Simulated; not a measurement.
**V_C in Rb2PtC2 (P-3m1), charge +1**

Aim: the structure, spin and electronic states of V_C in Rb2PtC2 (P-3m1) with charge +1. The model is a cell of 40 host atoms with 1 C taken out.

Main program and level: unnamed code; plane-wave PAW DFT, LDA; relaxation and single points of a defect supercell at fixed charge in a uniform background.

Most raw output is cut from this account.

### 1. The starting structure

The cell holds 39 atoms: 16 Rb, 8 Pt and 15 C. Its edges and angles: a = 10.428 Å, b = 10.428 Å, c = 10.328 Å, α = 90.0°, β = 90.0°, γ = 120.0°. It derives from Rb2PtC2 (space group P-3m1). Nearest the centre at fractional (0.500, 0.500, 0.689): C39 at 1.27 Å, Pt38 at 1.95 Å, Rb26 at 3.05 Å, Rb36 at 3.05 Å, Rb6 at 3.05 Å, Pt33 at 3.21 Å, Rb17 at 3.50 Å, Rb37 at 3.50 Å. The cell carries charge +1.

Structure file:

```xyz
39
Lattice="10.4279 0.0000 0.0000 -5.2139 9.0308 0.0000 0.0000 0.0000 10.3276" Properties=species:S:1:pos:R:3 pbc="T T T"
Rb    0.0000    3.0103    1.4300
Rb    2.6070    1.5051    3.7338
Pt    0.0000    0.0000    0.0000
C     0.0000    0.0000    3.2145
C     0.0000    0.0000    1.9493
Rb    0.0000    3.0103    6.5938
Rb    2.6070    1.5051    8.8976
Pt    0.0000    0.0000    5.1638
C     0.0000    0.0000    8.3783
C     0.0000    0.0000    7.1131
Rb   -2.6070    7.5257    1.4300
Rb    0.0000    6.0205    3.7338
Pt   -2.6070    4.5154    0.0000
C    -2.6070    4.5154    3.2145
C    -2.6070    4.5154    1.9493
Rb   -2.6070    7.5257    6.5938
Rb    0.0000    6.0205    8.8976
Pt   -2.6070    4.5154    5.1638
C    -2.6070    4.5154    8.3783
C    -2.6070    4.5154    7.1131
Rb    5.2139    3.0103    1.4300
Rb    7.8209    1.5051    3.7338
Pt    5.2139    0.0000    0.0000
C     5.2139    0.0000    3.2145
C     5.2139    0.0000    1.9493
Rb    5.2139    3.0103    6.5938
Rb    7.8209    1.5051    8.8976
Pt    5.2139    0.0000    5.1638
C     5.2139    0.0000    8.3783
C     5.2139    0.0000    7.1131
Rb    2.6070    7.5257    1.4300
Rb    5.2139    6.0205    3.7338
Pt    2.6070    4.5154    0.0000
C     2.6070    4.5154    3.2145
C     2.6070    4.5154    1.9493
Rb    2.6070    7.5257    6.5938
Rb    5.2139    6.0205    8.8976
Pt    2.6070    4.5154    5.1638
C     2.6070    4.5154    8.3783
```

The host's dielectric constants go in as inputs: (3.67, 3.67, 15.05) for the electrons alone, (5.92, 5.92, 24.64) with the ions, computed on the host (DFPT, LDA).

The cell's shortest repeat is 10.3 Å.

The total moment is held at 1 μB.

### 2. Relaxation, LDA

Each atom starts 0.05 Å or so off its site in a random direction: a symmetric start keeps its symmetry, and would miss off-centre moves and Jahn–Teller distortions. Forces are taken at one point at (¼, ¼, ¼). The cell holds 1 electron fewer than the neutral one, with a uniform background that keeps it neutral on the whole. The electron count is odd, so at least one spin is unpaired; this run locks the moment at 1 μB.

A first try with fixed occupations did not converge (143 cycles in all, 3.2 min). This run has a Fermi–Dirac width of 0.01 eV.

The input, qp1_M1.relax_smeared/input.yaml:

```yaml
crystal:
  lattice:
    - [5.2139449, 3.0e-08, 0.0]
    - [-2.60697247, 4.51540872, 0.0]
    - [0.0, 0.0, 5.16378908]
  atoms:
    - { symbol: Rb, position: [0.33333333, 0.66666667, 0.27692564] }
    - { symbol: Rb, position: [0.66666667, 0.33333333, 0.72307436] }
    - { symbol: Pt, position: [0.0, 0.0, 0.0] }
    - { symbol: C, position: [0.0, 0.0, 0.62250056] }
    - { symbol: C, position: [0.0, 0.0, 0.37749944] }
  supercell: [2, 2, 2]
  defects: [{ vacancy: 39 }]
total_charge: 1
basis:
  ecutwfc: 420
  xc_grid: 2
hamiltonian:
  xc: lda
kpoints:
  mp_grid: { grid: [1, 1, 1], shift: [0.25, 0.25, 0.25] }
magnetization:
  spin_polarized: true
  initial_magnetization: 1
  spin_locking: { lock_magnetization: hard }
scf:
  occupations: { method: fermi_dirac, width: 0.01 }
  max_iter: 100
output:
  forces: true
  charged_corrections: { epsilon: [3.67, 3.67, 15.05], static_epsilon: [5.92, 5.92, 24.64] }
relax:
  f_tol: 0.02
  max_steps: 80
  random_displacement: { amplitude: 0.05, seed: 9880 }
checkpoint:
  write: "../qp1_M1.relax_smeared.run"
  compress: false
  write_wavefunctions: true
  write_every: 100000
```

The run is started by

```sh
> dft run input.yaml --threads 4 --pin off --max-ram 6594MiB --backend cpu --events-out ev --progress --plain --runs-dir out
```

The job ended after 4.3 min (4 threads of Arm Neoverse V2, shared host; peak memory 2.3 GiB; 17 min of CPU time).

The steps of the relaxation:

| step | energy less that of the first step (eV) | largest force component (eV/Å) |
| --- | --- | --- |
| 1 | 0.0000 | 5.9078 |
| 2 | -0.7882 | 1.7980 |
| 3 | -0.9561 | 0.3622 |
| 4 | -0.9635 | 0.0527 |
| 5 | -0.9645 | 0.0225 |
| 6 | -0.9646 | 0.0201 |
| 7 | -0.9647 | 0.0077 |

The atoms that moved most (Å, from the sites as typed, ahead of the random displacement, the mean shift of all atoms taken out):

| atom | dx | dy | dz | length |
| --- | --- | --- | --- | --- |
| Pt33 | 0.001 | 0.000 | -0.121 | 0.121 |
| Rb37 | 0.084 | 0.053 | -0.009 | 0.100 |
| Rb17 | -0.085 | 0.039 | -0.021 | 0.096 |
| Rb7 | 0.003 | -0.089 | -0.009 | 0.090 |
| Rb12 | -0.056 | 0.028 | -0.053 | 0.082 |
| Rb32 | 0.056 | 0.035 | -0.044 | 0.079 |
| Rb2 | 0.003 | -0.067 | -0.040 | 0.078 |
| Rb1 | -0.062 | -0.039 | 0.010 | 0.074 |

Final coordinates:

```xyz
39
Lattice="10.4279 0.0000 0.0000 -5.2139 9.0308 0.0000 0.0000 0.0000 10.3276" Properties=species:S:1:pos:R:3 pbc="T T T"
Rb   -0.0634    2.9680    1.4365
Rb    2.6084    1.4345    3.6903
Pt    0.0019   -0.0021    0.0055
C    -0.0083    0.0001    3.2232
C     0.0038   -0.0072    1.9543
Rb    0.0157    3.0132    6.6265
Rb    2.6088    1.4126    8.8852
Pt   -0.0129    0.0015    5.1711
C    -0.0079    0.0047    8.3860
C    -0.0113    0.0027    7.1167
Rb   -2.6091    7.5240    1.4180
Rb   -0.0573    6.0456    3.6777
Pt   -2.6108    4.5134    0.0095
C    -2.6084    4.5085    3.2279
C    -2.6085    4.5200    1.9587
Rb   -2.6108    7.5270    6.5495
Rb   -0.0866    6.0567    8.8728
Pt   -2.6055    4.5060    5.1761
C    -2.6102    4.5000    8.3907
C    -2.6070    4.5035    7.1208
Rb    5.2762    2.9751    1.4438
Rb    7.8195    1.5023    3.7816
Pt    5.2109   -0.0071    0.0086
C     5.2187   -0.0013    3.2269
C     5.2066   -0.0079    1.9579
Rb    5.1982    3.0244    6.6309
Rb    7.8198    1.4989    8.8664
Pt    5.2210    0.0028    5.1752
C     5.2219    0.0003    8.3897
C     5.2217    0.0028    7.1200
Rb    2.6040    7.5943    1.4310
Rb    5.2683    6.0524    3.6860
Pt    2.6065    4.5121   -0.1248
C     2.6052    4.5080    3.2289
C     2.6050    4.5098    1.9479
Rb    2.6039    7.4989    6.6200
Rb    5.2967    6.0704    8.8851
Pt    2.6058    4.5076    5.1130
C     2.6060    4.5106    8.3600
```

The largest force component ends at 0.0077 eV/Å, within the tolerance of 0.02 eV/Å. The energy fell by 0.96 eV, counted from the randomly displaced start.

Neighbours of the ideal centre at the end:

| atom | distance (Å) |
| --- | --- |
| C39 | 1.247 |
| Pt38 | 2.000 |
| Rb36 | 3.024 |
| Rb26 | 3.028 |
| Rb6 | 3.034 |
| Pt33 | 3.090 |
| Rb17 | 3.568 |
| Rb7 | 3.573 |
| Rb37 | 3.577 |

### 3. Levels and charges at this geometry

This run also reports how far each state near the gap is spread, and the spin density at the nuclei.

The input, qp1_M1.point/input.yaml:

```yaml
crystal:
  checkpoint: "../qp1_M1.relax_smeared.run"
  host: checkpoint
total_charge: 1
basis:
  ecutwfc: 420
  xc_grid: 2
hamiltonian:
  xc: lda
kpoints:
  mp_grid: { grid: [1, 1, 1], shift: [0.25, 0.25, 0.25] }
magnetization:
  spin_polarized: true
  initial_magnetization: 1
  spin_locking: { lock_magnetization: hard }
scf:
  occupations: { method: fermi_dirac, width: 0.01 }
  max_iter: 100
output:
  forces: true
  eigenvalues: true
  charged_corrections:
    epsilon: [3.67, 3.67, 15.05]
    static_epsilon: [5.92, 5.92, 24.64]
    defect_position: [0.5, 0.5, 0.688972]
  eigenstates: { localisation: true }
  populations: true
  efg: {}
checkpoint:
  write: "../qp1_M1.point.run"
  compress: false
  write_wavefunctions: false
  write_every: 100000
```

It took 74 s on 4 threads; peak memory 2.2 GiB.

From eigenstates.tsv, first k-point; energies on the run's zero. The participation number counts the atoms that a state is spread over, of 39; bands count from 0.

| spin | band | energy (eV) | occupation | participation | largest share on | share |
| --- | --- | --- | --- | --- | --- | --- |
| down | 167 | 5.952 | 1.00 | 12.9 | Pt8 | 0.13 |
| down | 168 | 5.961 | 1.00 | 8.5 | Pt18 | 0.20 |
| down | 169 | 5.986 | 1.00 | 15.2 | Pt13 | 0.12 |
| down | 170 | 5.995 | 1.00 | 12.0 | Pt28 | 0.14 |
| down | 171 | 6.023 | 1.00 | 13.3 | Pt28 | 0.12 |
| down | 172 | 6.032 | 1.00 | 13.7 | Pt8 | 0.14 |
| down | 173 | 6.614 | 0.00 | 4.4 | C39 | 0.41 |
| down | 174 | 6.674 | 0.00 | 4.6 | C39 | 0.40 |
| down | 175 | 7.912 | 0.00 | 4.9 | Pt38 | 0.40 |
| down | 176 | 8.232 | 0.00 | 22.9 | Pt38 | 0.11 |
| down | 177 | 8.254 | 0.00 | 25.1 | Pt38 | 0.10 |
| up | 169 | 5.983 | 1.00 | 16.2 | Pt13 | 0.12 |
| up | 170 | 5.994 | 1.00 | 12.4 | Pt28 | 0.14 |
| up | 171 | 6.022 | 1.00 | 13.6 | Pt28 | 0.12 |
| up | 172 | 6.032 | 1.00 | 13.7 | Pt8 | 0.14 |
| up | 173 | 6.261 | 0.63 | 4.4 | C39 | 0.39 |
| up | 174 | 6.271 | 0.37 | 4.3 | C39 | 0.40 |
| up | 175 | 7.811 | 0.00 | 4.5 | Pt38 | 0.42 |
| up | 176 | 8.191 | 0.00 | 19.7 | Pt38 | 0.14 |
| up | 177 | 8.234 | 0.00 | 24.3 | Pt38 | 0.11 |
| up | 178 | 8.311 | 0.00 | 29.6 | Pt8 | 0.07 |
| up | 179 | 8.419 | 0.00 | 31.1 | Pt38 | 0.08 |

Valence electrons by atom (Löwdin), nearest atoms first, with the excess over far atoms of the same element, which can also hold differences between inequivalent host sites (the log counts sites from 0):

| atom | distance from the centre (Å) | electrons | excess |
| --- | --- | --- | --- |
| C39 | 1.25 | 4.764 | 0.186 |
| Pt38 | 2.00 | 18.205 | 0.121 |
| Rb36 | 3.02 | 8.266 | 0.011 |
| Rb26 | 3.03 | 8.268 | 0.013 |
| Rb6 | 3.03 | 8.268 | 0.013 |
| Pt33 | 3.09 | 17.835 | -0.249 |
| Rb17 | 3.57 | 8.269 | 0.014 |
| Rb7 | 3.57 | 8.264 | 0.009 |

The largest moments in the atoms' spheres: C39 0.30, Pt33 0.09, C34 0.02, Pt38 0.01, Rb37 0.01, C35 -0.01 μB.

Isotropic hyperfine couplings from the contact spin densities (Fermi contact term with core polarisation, no dipolar part), the largest:

| atom | isotope | distance from the centre (Å) | contact spin density (e/Å³) | A (MHz) |
| --- | --- | --- | --- | --- |
| Pt38 | 195Pt | 2.00 | -1.01 | -145.8 |
| Pt33 | 195Pt | 3.09 | -0.926 | -133.8 |
| Pt3 | 195Pt | 6.13 | 0.562 | 81.2 |
| Pt13 | 195Pt | 6.13 | 0.353 | 51.0 |
| Pt23 | 195Pt | 6.13 | 0.256 | 37.0 |
| Pt8 | 195Pt | 5.56 | 0.246 | 35.5 |
| Rb37 | 85Rb | 3.58 | 0.553 | 35.5 |
| Rb17 | 85Rb | 3.57 | 0.519 | 33.3 |
| C39 | 13C | 1.25 | 0.173 | 28.8 |
| Pt18 | 195Pt | 5.56 | 0.170 | 24.6 |

### 4. A variation

A result that moves with a numerical setting isn't converged in it, so settings are changed against the first run's last step.

The input, qp1_M1.try0/input.yaml:

```yaml
crystal:
  lattice:
    - [10.4278898, 6.0e-08, 0.0]
    - [-5.21394495, 9.03081745, 0.0]
    - [0.0, 0.0, 10.32757815]
  atoms:
    - { symbol: Rb, position: [0.15824713, 0.32865654, 0.13909106] }
    - { symbol: Rb, position: [0.32955991, 0.15884048, 0.3573282] }
[... 3 atom lines left out ...]
    - { symbol: Rb, position: [0.16833488, 0.3336622, 0.641632] }
    - { symbol: Rb, position: [0.32838259, 0.15641651, 0.86033538] }
[... 9 atom lines left out ...]
    - { symbol: Rb, position: [0.32703258, 0.67067343, 0.85913924] }
[... 8 atom lines left out ...]
    - { symbol: Rb, position: [0.66594073, 0.33489232, 0.64205356] }
[... 5 atom lines left out ...]
    - { symbol: Rb, position: [0.84031635, 0.67019953, 0.35690574] }
    - { symbol: Pt, position: [0.49977132, 0.49963739, -0.01208161] }
    - { symbol: C, position: [0.49941912, 0.499177, 0.31265141] }
[... 1 atom line left out ...]
    - { symbol: Rb, position: [0.66488959, 0.8303644, 0.64100461] }
    - { symbol: Rb, position: [0.84402933, 0.67218536, 0.86032675] }
    - { symbol: Pt, position: [0.49945176, 0.49913736, 0.49507894] }
    - { symbol: C, position: [0.49963867, 0.49947068, 0.80948249] }
  host:
    repeats: [2, 2, 2]
    atoms:
      - { symbol: Rb, position: [0.33333333, 0.66666667, 0.27692564] }
      - { symbol: Rb, position: [0.66666667, 0.33333333, 0.72307436] }
      - { symbol: Pt, position: [0.0, 0.0, 0.0] }
      - { symbol: C, position: [0.0, 0.0, 0.62250056] }
      - { symbol: C, position: [0.0, 0.0, 0.37749944] }
total_charge: 1
basis:
  ecutwfc: 420
  xc_grid: 2
hamiltonian:
  xc: lda
kpoints:
  mp_grid: { grid: [1, 1, 1], shift: [0.0, 0.0, 0.0] }
magnetization:
  spin_polarized: true
  initial_magnetization: 1
  spin_locking: { lock_magnetization: hard }
scf:
  occupations: { method: fermi_dirac, width: 0.01 }
  mixing: { algorithm: msr1, beta: 0.1 }
  max_iter: 100
output:
  forces: true
  eigenvalues: true
  charged_corrections:
    epsilon: [3.67, 3.67, 15.05]
    static_epsilon: [5.92, 5.92, 24.64]
    defect_position: [0.5, 0.5, 0.688972]
```

Wall time 24 s (4 threads); peak memory 1.4 GiB.

The run converged with other settings, drawn as a test and not checked for convergence; the results below rest on the first set.

What was changed: kpoints.mp_grid.shift = [0.0, 0.0, 0.0] (was [0.25, 0.25, 0.25]), scf.mixing.algorithm = "msr1" and scf.mixing.beta = 0.1.

Its energy stands 3.122 eV above that of the sound run, in free energy, which holds the smearing's entropy term.

From the caveats of place-levels on the LDA run of this state at one point at (¼, ¼, ¼), each cut to its opening words:

- charge +1 (1 μB): how wide its charge is, is not read beside other atoms or cores, and a band state would take no correction
- charge +1 (1 μB): its alignment with the host at atomic sites is doubtful: the mean over the far sites moves by -0.0547 eV from their farther parts to their nearer, more than [...]
- charge +1 (1 μB): it set out from the moments of a save, which an earlier run chose

### 5. Summary of results

| Quantity | Value |
| --- | --- |
| charge | +1 |
| total moment | 1.00 μB, locked in the input |
| energy gained in the first finished relaxation of this state as set up | 0.96 eV, from the randomly displaced start |
| largest displacement from the ideal sites | 0.12 Å |
| atoms nearest to the centre | C 1.25, Pt 2.00, Rb 3.02, Rb 3.03, Rb 3.03, Pt 3.09 Å |
| correction by place-levels, image charge and alignment (LDA) | 0.05 eV |
| states at the filling edge | filled in part |

In words: At charge +1 the cell relaxes by 0.96 eV from its start (a figure that depends in part on that start) in its first finished relaxation; after the last one (LDA) atoms stand up to 0.12 Å from the ideal sites. place-levels (LDA) holds charge +1 at 1 μB, and puts (+2/+1) at 0.00 eV (with band filling) and (+1/0) at 0.29 eV above the valence top, with a gap of 1.08 eV. The energy fell by 0.965 eV from the randomly displaced start; against the sites as typed, Pt33 ends farthest off, by 0.12 Å, once the mean shift is taken out. Under LDA at one point at (¼, ¼, ¼), some levels at the filling edge are filled in part, under a smearing of 0.01 eV. Fixed occupations did not converge here, and a width of 0.01 eV did. What this leaves open: one k-point off the zone centre stands for the whole zone; LDA makes the gap too small and tends to spread out bound carriers; spin–orbit coupling, which can matter with heavy atoms, is left out.

[Logs are printed without paths, hosts, clocks, repeated set-up lines and the standing remarks that a program may print on its own settings, such as how far it seeks lower states.]

[Hosts, paths, dates, database ids (printed as entryN), source tags and the programs' standing remarks are cut or masked in the printed files.]

[A defect's name tells the site on which it was built; relaxed atoms can leave that site.]

[For some hosts the program warned that the k-mesh of the response run may be too coarse for force constants and the static dielectric constant; such warnings are not shown here.]
